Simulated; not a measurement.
**Which way do the moments of FeI2 point?**

Spin–orbit coupling ties the moments of FeI2 to the lattice. Along which direction, and how strongly?

Main program and level: unnamed code; PBEsol with U = 4.5 eV on Fe d; plane-wave spin-polarised DFT, collinear, default PAW files, self-consistent single point.

The database entry behind the starting cell has ideal inner coordinates that were not refined, so it need not match the best structure at ambient conditions.

## Step 1: Set-up

Symmetry: P-3m1, No. 164, trigonal system. Conventional cell: a = 4.040 Å, b = 4.040 Å, c = 6.750 Å, α = 90.00°, β = 90.00°, γ = 120.00°. Nearest to Fe lie 6 I at 2.88 Å. Nearest to I lie 3 Fe at 2.88 Å. Farther neighbours and most contacts between anions are not listed.

As a file:

```cif
data_structure
_symmetry_space_group_name_H-M 'P 1'
_symmetry_Int_Tables_number 1
_cell_length_a 4.0400
_cell_length_b 8.0800
_cell_length_c 6.7500
_cell_angle_alpha 90.000
_cell_angle_beta 90.000
_cell_angle_gamma 120.000
_cell_volume 190.82
loop_
_atom_site_label
_atom_site_type_symbol
_atom_site_fract_x
_atom_site_fract_y
_atom_site_fract_z
_atom_site_occupancy
Fe1 Fe 0.00000 0.00000 0.00000 1
Fe2 Fe 0.00000 0.50000 0.00000 1
I3 I 0.33333 0.33333 0.25000 1
I4 I 0.33333 0.83333 0.25000 1
I5 I 0.66667 0.16667 0.75000 1
I6 I 0.66667 0.66667 0.75000 1
```

## Step 2: Self-consistent state

The anisotropy is taken about the antiferromagnetic state from the start «antiferro q=(0,1/2,0) +−», the lowest with moments of 2 typed orders that finished; other orders were not tried. Wavevectors q are in fractions of the reciprocal vectors of the smallest cell of the crystal, not of the conventional one.

Input file input.yaml:

```yaml
crystal:
  lattice:
    - [4.04, 0.0, 0.0]
    - [-4.04, 6.9974852626, 0.0]
    - [0.0, 0.0, 6.75]
  atoms:
    - { symbol: Fe, position: [0.0, 0.0, 0.0], spin: 4.0 }
    - { symbol: Fe, position: [0.0, 0.5, 0.0], spin: -4.0 }
    - { symbol: I, position: [0.3333333333, 0.3333333334, 0.25] }
    - { symbol: I, position: [0.3333333333, 0.8333333333, 0.25] }
    - { symbol: I, position: [0.6666666667, 0.1666666666, 0.75] }
    - { symbol: I, position: [0.6666666667, 0.6666666666, 0.75] }
magnetization:
  spin_polarized: true
kpoints:
  mp_grid: { grid: [6, 3, 4] }
hamiltonian:
  xc: pbesol
  hubbard:
    occupation_matrices:
      a0_more:
        matrix:
          - [0.998, 0.0, 0.0, 0.0, 0.0]
          - [0.0, 0.9979, 0.0, 0.0002, 0.0]
          - [0.0, 0.0, 0.9979, 0.0002, 0.0002]
          - [0.0, 0.0002, 0.0002, 0.9974, -0.0003]
          - [0.0, 0.0, 0.0002, -0.0003, 0.9977]
      a0_less:
        matrix:
          - [0.0222, 0.0057, -0.0033, -0.0018, 0.0031]
          - [0.0057, 0.1822, 0.1315, -0.183, -0.0622]
          - [-0.0033, 0.1315, 0.334, -0.2735, -0.183]
          - [-0.0018, -0.183, -0.2735, 0.565, 0.3014]
          - [0.0031, -0.0622, -0.183, 0.3014, 0.217]
    sites:
      - { site: 0, l: d, u_eff: 4.5, starting_ns: [{ spin: up, occupation_matrix: a0_more }, { spin: down, occupation_matrix: a0_less }] }
      - { site: 1, l: d, u_eff: 4.5, starting_ns: [{ spin: up, occupation_matrix: a0_less }, { spin: down, occupation_matrix: a0_more }] }
scf:
  occupations: { method: fermi_dirac, width: 0.1 }
  lower_state_search: "off"
checkpoint:
  write: ground.run
  compress: false
  write_wavefunctions: false
  write_every: 100000
```

On the command line:

```bash
> dft run input.yaml --threads 4 --pin off --max-ram 8192MiB --backend cpu --events-out ev --progress --plain --runs-dir out
```

Numbers of over 12 decimals in the logs are rounded to 6 here.

Log:

```text
Warning: crystal.symmetry: narrowed to the stabiliser of the occupation matrices — unitary ops 4 → 2, anti-unitary 4 → 2; lowered by the specified shells (site 0, l: d), (site 1, l: d); largest admitted image defect 4.4e-16, smallest excluded 6.0e-1 — at a splitting's scale: the group the occupation matrices' own texture admits
Fe: projections on atomic orbitals take those of the free atom [Ne] 3s2 3p6 3d6 4s2, of charge +0.00 (hamiltonian.pseudopotentials.projection_atoms); the dataset's partial waves leave at most 1.1e-6 of an orbital's norm unspanned inside its sphere
I: projections on atomic orbitals take those of the free atom [Kr] 4d10 5s2 5p5, of charge +0.00 (hamiltonian.pseudopotentials.projection_atoms); the dataset's partial waves leave at most 9.4e-6 of an orbital's norm unspanned inside its sphere
Engine: dft, aarch64-unknown-linux-gnu
Pseudopotentials: kind: paw
Pseudopotential: Fe, paw, valence charge 16, recommended cutoff 420 eV (normal), Fe.paw
Pseudopotential: I, paw, valence charge 17, recommended cutoff 420 eV (normal), I.paw
Functional definition: PBEsol
  exchange = pbesol_x
  correlation = pbesol_c
Crystal: 6 atoms, lattice volume = 190.821 Å³
Basis set: ecut = 420 eV, 3761 PW (Γ)
Bands: 65, of which v1, the nominal top of the filled ones, is band 50 counted from 1 (49 counted from 0)
Symmetry: 2 space group operations
k-points: 38 of 72
Non-local potential: Fe, projectors of the file, l = 0: 3, l = 1: 2, l = 2: 3, l = 3: 1
Non-local potential: I, projectors of the file, l = 0: 2, l = 1: 2, l = 2: 2, l = 3: 2
PAW form: soft (Blöchl's): semilocal exchange-correlation on the pseudo side does not see the compensation charge
PAW frozen core: Fe, regenerated for the run's functional, and the local potential with it (the file was generated under x = pbe(κ = 0.804, μ = 0.219515), c = pbe(β = 0.066725))
PAW frozen core: I, regenerated for the run's functional, and the local potential with it (the file was generated under x = pbe(κ = 0.804, μ = 0.219515), c = pbe(β = 0.066725))
PAW one-centre angular grid: Fe, 590 points (default); XC on 64 Gauss nodes
PAW one-centre angular grid: I, 590 points (default); XC on 64 Gauss nodes
Initial density: superposition of atomic densities (chi_scale 0.1, normalization cell, long waves kept (reshape's long-wave potential 0.11 eV rms))
Starting moments: Σ|m| = 8 μB on 2 of 6 sites
Initial wavefunctions: pseudopotential atomic-orbital guess
Functional: x = pbesol(κ = 0.804, μ = 0.123457), c = pbesol(β = 0.046)
WARN: the translation (0, 0.5, 0) carries every atom to within crystal.symmetry.tolerance of an atom of its element with the starting moment reversed, but both spin channels are solved: site 2 translated lies 7.07e-11 (fractional; 3.50e-10 Å) from site 3 (counted from 0 in this solve's list of atoms, which can differ from the deck's where the deck declares a space group, asks for a supercell or sets defects), and one [...]
SCF iter   1: F=—  HF=-38629.020866 eV  |F-HF|=—  |Δ(HF+E_count)|=         —  Δρ=1.06e-1 (↑1.06e-1 ↓1.06e-1)  dr2=8.22e1  dr2_m=7.48e0  M=-0.000 μB ∫|m|=4.630 μB  β_m=0.30  ethr=3.10e-3  ⟨swp⟩=6.7  Hψ=19414  notcnv=0  defer=192
preconditioner: auto → Kerker (q_TF=auto, 2.450 Å⁻¹)  [metal: Δε(μ)=0.006 eV  Ē_g=9.881 eV  σ=0.100 eV  W_gap=0.01  n_scr=46 (ndim 8)  ℏωp=17.8 eV  f_vac=0.065  D(μ)=10.06/eV (n_scr^D=86)]
spin=Collinear: Kerker preconditioning applied to the charge; magnetization (m = ρ↑ − ρ↓) channel mixes plain (no charge-response kernel on spin).
SCF iter   2: F=—  HF=-38625.463544 eV  |F-HF|=—  |Δ(HF+E_count)|=    3.56e0  Δρ=4.04e-2 (↑4.04e-2 ↓4.04e-2)  dr2=4.56e0  dr2_m=7.93e-1  M=-0.000 μB ∫|m|=7.680 μB  β_m=1.00  ethr=3.10e-3  ⟨swp⟩=4.0  Hψ=11783  notcnv=0  defer=412
[...]
SCF iter   6: F=—  HF=-38624.784315 eV  |F-HF|=—  |Δ(HF+E_count)|=   1.28e-1  Δρ=1.94e-3 (↑1.94e-3 ↓1.93e-3)  dr2=1.74e-2  dr2_m=7.65e-4  M=-0.000 μB ∫|m|=7.708 μB  β_m=0.53  ethr=4.74e-5  ⟨swp⟩=2.0  Hψ=9091  notcnv=0  defer=257
SCF iter   7: F=—  HF=-38624.790944 eV  |F-HF|=—  |Δ(HF+E_count)|=   6.63e-3  Δρ=3.62e-4 (↑3.62e-4 ↓3.62e-4)  dr2=1.02e-3  dr2_m=1.74e-5  M=0.000 μB ∫|m|=7.720 μB  β_m=0.76  ethr=1.74e-5  ⟨swp⟩=2.0  Hψ=10053  notcnv=0  defer=254
SCF iter   8: F=—  HF=-38624.791557 eV  |F-HF|=—  |Δ(HF+E_count)|=   6.12e-4  Δρ=1.10e-4 (↑1.08e-4 ↓1.10e-4)  dr2=1.13e-4  dr2_m=1.80e-6  M=-0.000 μB ∫|m|=7.718 μB  β_m=0.88  ethr=1.02e-6  ⟨swp⟩=2.0  Hψ=6076  notcnv=0  defer=254
SCF iter   9: F=—  HF=-38624.791650 eV  |F-HF|=—  |Δ(HF+E_count)|=   9.33e-5  Δρ=2.70e-5 (↑2.70e-5 ↓2.65e-5)  dr2=6.75e-6  dr2_m=2.02e-7  M=0.000 μB ∫|m|=7.718 μB  β_m=0.94  ethr=1.13e-7  ⟨swp⟩=2.0  Hψ=5939  notcnv=0  defer=254
SCF iter  10: F=—  HF=-38624.791750 eV  |F-HF|=—  |Δ(HF+E_count)|=   9.98e-5  Δρ=3.03e-5 (↑3.03e-5 ↓2.83e-5)  dr2=4.22e-6  dr2_m=1.84e-7  M=-0.000 μB ∫|m|=7.719 μB  β_m=0.97  ethr=6.75e-9  ⟨swp⟩=2.0  Hψ=8444  notcnv=0  defer=254
SCF iter  11: F=—  HF=-38624.791752 eV  |F-HF|=—  |Δ(HF+E_count)|=   2.58e-6  Δρ=2.87e-5 (↑2.69e-5 ↓2.87e-5)  dr2=3.86e-6  dr2_m=1.46e-7  M=0.000 μB ∫|m|=7.719 μB  β_m=0.85  ethr=4.22e-9  ⟨swp⟩=2.0  Hψ=8475  notcnv=0  defer=254
SCF iter  12: F=—  HF=-38624.791753 eV  |F-HF|=—  |Δ(HF+E_count)|=   4.68e-7  Δρ=1.12e-5 (↑1.12e-5 ↓1.12e-5)  dr2=2.31e-7  dr2_m=8.65e-8  M=-0.000 μB ∫|m|=7.719 μB  β_m=0.93  ethr=3.86e-9  ⟨swp⟩=2.0  Hψ=8438  notcnv=0  defer=254
SCF iter  13: F=—  HF=-38624.791754 eV  |F-HF|=—  |Δ(HF+E_count)|=   9.77e-7  Δρ=8.75e-6 (↑8.75e-6 ↓8.67e-6)  dr2=1.29e-7  dr2_m=6.09e-8  M=0.000 μB ∫|m|=7.719 μB  β_m=0.96  ethr=1.00e-10  ⟨swp⟩=3.0  Hψ=12842  notcnv=0
SCF iter  14: F=—  HF=-38624.791755 eV  |F-HF|=—  |Δ(HF+E_count)|=   9.31e-7  Δρ=7.69e-6 (↑7.68e-6 ↓7.69e-6)  dr2=1.81e-7  dr2_m=3.83e-8  M=-0.000 μB ∫|m|=7.719 μB  β_m=0.98  ethr=1.00e-10  ⟨swp⟩=3.0  Hψ=12844  notcnv=0
SCF iter  15: F=-38624.791756 eV  HF=-38624.791756 eV  |F-HF|=9.90e-8  |Δ(HF+E_count)|=   1.44e-6  Δρ=4.22e-6 (↑4.22e-6 ↓4.21e-6)  dr2=4.21e-8  dr2_m=1.40e-8  M=0.000 μB ∫|m|=7.719 μB  ethr=1.00e-10  ⟨swp⟩=1.0  Hψ=14626  notcnv=0
SCF 1 converged in 15 iterations: F = -38624.791756 eV  dr2 = 4.21e-8
[...]
SCF converged after 15 iterations
Magnetization: 0.0000 μB (50.0000 up, 50.0000 down)
Absolute magnetization: 7.7175 μB (∫|ρ↑−ρ↓|, with the PAW one-centre terms)
Spin contamination: 4.0092 ħ² per cell (⟨S²⟩ above its minimum at these occupations)
Per-site moments (μB) at R_I (Å): [(3.647814, 1.187555), (-3.647813, 1.187555), (-0.019791, 1.187555), (0.019790, 1.187555), (0.019790, 1.187555), (-0.019791, 1.187555)]
Free energy (F): -38624.791756 eV
Harris-Foulkes:  -38624.791756 eV  (|F-HF|=9.90e-8)
Internal energy: -38624.791727 eV  (E = F + TS)
E sigma→0 (E₀):  -38624.791741 eV
Entropy (-TS):   -0.000030 eV (-0.005 meV/atom)
Fermi energy:    7.784873 eV
--- Per-component energies (eV) ---
  E_band       = -2277.273467
  E_kinetic    = 1431.817210
  E_local      = -14677.437709  (includes V_loc(G=0)·N_el)
  E_nonlocal   = 110.608683
  E_hartree    = 6982.440720
  E_xc         = -731.879679
  E_vxc        = -801.878176  (∫ρ·V_xc dr)
  E_hubbard    = 1.408732  (on-site DFT+U / exact-exchange correction)
  E_vhub       = -25.595605  (the Hubbard potential's part of the band-sum identity)
  E_paw        = -21627.754551  (= ΣΔE_a)
  E_vpaw       = -2279.667301  (= ΣTr[D̂ρ^β])
  E_aug_tail   = 0.001768  (compensation charges beyond the density's cutoff)
  E_ewald      = -10116.003873
  E_core_change = 2.006972  (= ΣΔE_core)
  E_smearing   = -0.000030  (= −TS)
  E_closure    = 0.000000  (closes the sum)
  Σ components = -38624.791756   (vs F -38624.791756, Δ=0.00e0)
--- Specified on-site occupations, and those of the state reported ---
  electrons in the specified blocks: 12.6186 specified, 12.6280 found
  site 0 (l=d) ↓: largest change of an orbital's occupation 0.0040; electrons 1.3204 specified, 1.3233 found; spectral distance 0.0030
  site 1 (l=d) ↑: largest change of an orbital's occupation 0.0040; electrons 1.3204 specified, 1.3233 found; spectral distance 0.0030
  site 1 (l=d) ↓: largest change of an orbital's occupation 0.0010; electrons 4.9889 specified, 4.9907 found; spectral distance 0.0014
  site 0 (l=d) ↑: largest change of an orbital's occupation 0.0010; electrons 4.9889 specified, 4.9907 found; spectral distance 0.0014
Occupation matrices written to <dir>
```

The job ended after 40 s (4 threads of Arm Neoverse N1, shared host; peak memory 1.1 GiB; 2.6 min of CPU time).

Site moment by atom:

```
atom  site moment (μB)
 Fe1              3.65
 Fe2             -3.65
  I3             -0.02
  I4              0.02
  I5              0.02
  I6             -0.02
```

## Step 3: Anisotropy on a 6×3×4 mesh

Without spin–orbit coupling the computed energy does not depend on the moments' direction. This run adds it in second variation and turns the moments along several directions.

Input file input.yaml:

```yaml
crystal:
  lattice:
    - [4.04, 0.0, 0.0]
    - [-4.04, 6.9974852626, 0.0]
    - [0.0, 0.0, 6.75]
  atoms:
    - { symbol: Fe, position: [0.0, 0.0, 0.0], spin: 3.6 }
    - { symbol: Fe, position: [0.0, 0.5, 0.0], spin: -3.6 }
    - { symbol: I, position: [0.3333333333, 0.3333333334, 0.25] }
    - { symbol: I, position: [0.3333333333, 0.8333333333, 0.25] }
    - { symbol: I, position: [0.6666666667, 0.1666666666, 0.75] }
    - { symbol: I, position: [0.6666666667, 0.6666666666, 0.75] }
magnetization:
  spin_polarized: true
kpoints:
  mp_grid: { grid: [6, 3, 4] }
hamiltonian:
  xc: pbesol
  hubbard:
    sites: [{ species: Fe, l: d, u_eff: 4.5, starting_ns: occupation_matrices }]
scf:
  occupations: { method: fermi_dirac, width: 0.1 }
  lower_state_search: "off"
output:
  eigenstates:
    nscf_kmesh: { grid: [6, 3, 4] }
    top_band: c100
    magnetocrystalline_anisotropy: {}
checkpoint:
  read: ground.run
```

Log:

```text
[...]
Warning: checkpoint.read: this deck types DFT+U occupations (hamiltonian.hubbard.sites[].starting_ns) that are not shown to be those of the saved run. The run lays them and its moments on the saved charge alone, without the saved matrices and orbitals. Where it can, it adopts starting moments for atoms that the deck gives none. It can end on another state than the saved one. A deck that types no starting_ns takes the saved state as far as its other differences allow
[...]
hamiltonian.hubbard.sites[].starting_ns: atoms 0, 1 take their starting occupation matrices from occupation_matrices, whose run converged
[...]
Crystal: 6 atoms, lattice volume = 190.821 Å³
Basis set: ecut = 420 eV, 3761 PW (Γ)
Bands: 65, of which v1, the nominal top of the filled ones, is band 50 counted from 1 (49 counted from 0)
Symmetry: 2 space group operations
k-points: 38 of 72
[...]
Starting moments: Σ|m| = 7.2 μB on 2 of 6 sites
[...]
the translation (0, 0.5, 0) carries every atom to within crystal.symmetry.tolerance of an atom of its element with the starting moment reversed, but both spin channels are solved: the run starts from a saved state that isn't shown to keep it, or this solve from the single point that its walk made first
iter 1 solved again at ethr=1.78e-4 eV; its pass at ethr=3.10e-3 eV (dr2=1.78e-1 eV) is discarded
[...]
SCF iter  12: F=-38624.791757 eV  HF=-38624.791757 eV  |F-HF|=3.12e-8  |Δ(HF+E_count)|=   1.29e-7  Δρ=3.69e-6 (↑3.69e-6 ↓3.69e-6)  dr2=2.19e-8  dr2_m=1.03e-8  M=0.000 μB ∫|m|=7.719 μB  ethr=4.46e-11  ⟨swp⟩=1.0  Hψ=13728  notcnv=0
SCF 1 converged in 12 iterations: F = -38624.791757 eV  dr2 = 2.19e-8
[...]
NSCF: frozen V_eff on 38 k-points
Magnetocrystalline anisotropy: 0 of 38 k-points coupled
Magnetocrystalline anisotropy: 38 of 38 k-points coupled
WARN: output.eigenstates.magnetocrystalline_anisotropy: its error can be most of it. The directions' energies differ by 4.43e-3 eV, and taking the induced magnetisation to first order in the spin–orbit coupling leaves an estimated error of 5.23e-3 eV. Compare self-consistent runs with magnetization.spin_orbit
SCF converged after 12 iterations
an eigenvalue changed by more than its tolerance at an iteration that met the thresholds in force, so the SCF went on 1 time: the last check found none over its tolerance
Magnetization: 0.0000 μB (50.0000 up, 50.0000 down)
Absolute magnetization: 7.7174 μB (∫|ρ↑−ρ↓|, with the PAW one-centre terms)
[...]
Per-site moments (μB) at R_I (Å): [(3.647807, 1.187555), (-3.647807, 1.187555), (-0.019777, 1.187555), (0.019777, 1.187555), (0.019777, 1.187555), (-0.019777, 1.187555)]
Free energy (F): -38624.791757 eV
[...]
Internal energy: -38624.791727 eV  (E = F + TS)
E sigma→0 (E₀):  -38624.791742 eV
Entropy (-TS):   -0.000030 eV (-0.005 meV/atom)
Fermi energy:    7.784854 eV
[...]
--- Specified on-site occupations, and those of the state reported ---
  electrons in the specified blocks: 12.6280 specified, 12.6280 found
[...]
--- Band table (eV; the first three rows and the last of 76) ---
  k-point 0 ↑: bands = [... 46 lower, 6.4616, 6.5149, 6.5544, 6.6521, 9.0900, 9.1061, 9.2944, 9.8938, ... 11 higher]
  k-point 1 ↑: bands = [... 46 lower, 6.4196, 6.4531, 6.5982, 6.6572, 9.0634, 9.1231, 9.3682, 9.8435, ... 11 higher]
  k-point 2 ↑: bands = [... 46 lower, 6.3713, 6.4069, 6.6230, 6.6528, 9.0283, 9.1374, 9.4018, 9.9182, ... 11 higher]
  k-point 37 ↓: bands = [... 46 lower, 5.2407, 5.3622, 6.1389, 6.1687, 8.9901, 9.1943, 9.4436, 10.1513, ... 11 higher]
Occupation matrices written to <dir>
```

It took 3.6 min on 4 threads; peak memory 1.7 GiB.

Read from the output:

- free energy: -38624.7918 eV
- gap by band count: 2.125 eV
- symmetry operations: 2
- final state: antiferromagnetic
- electrons in the Hubbard shells: 6.314, 6.314 electrons
- kernel scale: 1.014
- Goldstone residual: 0.008332

Force theorem, second variation; meV a cell from the first direction. Anisotropy, by row:

```
      x        y        z  energy (meV)  energy tetrahedra (meV)  beyond first order (meV)  on atom Fe1 (meV)  on atom Fe2 (meV)  on atom I3 (meV)  on atom I4 (meV)  on atom I5 (meV)
      1        0        0             0                        0                     1.197                  0                  0                 0                 0                 0
      0        1        0          2.76                     2.76                   0.07226              1.235              1.235            0.3566            0.3566            0.3566
      0        0        1       -0.5157                  -0.5163                     2.998            -0.7117            -0.7117            0.0143            0.0143            0.0143
 0.7071   0.7071        0         3.348                    3.348                   0.01455              1.626              1.626            0.3305            0.3305            0.3305
 0.7071  -0.7071        0       -0.1913                  -0.1911                     1.864             -0.378             -0.378           0.02776           0.02776           0.02776
      0   0.7071   0.7071         1.436                    1.436                     1.644             0.3456             0.3456            0.2432            0.2432            0.2432
      0   0.7071  -0.7071        0.2149                   0.2149                    0.2223             0.1602             0.1602            0.1187            0.1187            0.1187
 0.7071        0   0.7071        -1.083                   -1.083                    0.1208            -0.4822            -0.4822           0.02673           0.02673           0.02673
-0.7071        0   0.7071        0.6113                   0.6104                     5.234            -0.2286            -0.2286            -0.027            -0.027            -0.027
   0.36     0.48      0.8        0.6692                   0.6694                    0.6988             0.1628             0.1628            0.2052            0.2052            0.2052
```

Energies count from the first direction. A cell here is the cell of the run, with 6 atoms. «Beyond first order» is the run's estimate of what its approximation leaves out. The last columns give the parts found on single atoms (the first five of 6), which need not add up to the whole.

The directions spread over 4.43 meV a cell, the easiest of those tried, (0.71, 0.00, 0.71), lying 45° from the conventional c axis. The largest of the run's measures of uncertainty (scatter between sub-meshes where computed, gap between the sums, terms beyond first order) is 5.23 meV.

(Continued in part 2 of 2.)

[Logs and program files are shortened in this print: banners, set-up blocks, solver, clock and traceback lines can be left out without a mark of their own.]

[Logs are printed without paths, hosts, clocks, repeated set-up lines and the standing remarks that a program may print on its own settings, such as how far it seeks lower states.]

[Hosts, paths, dates, database ids (printed as entryN), source tags and the programs' standing remarks are cut or masked in the printed files.]

[Where a cell is said to come from a database of computed structures, the database is the Materials Project.]
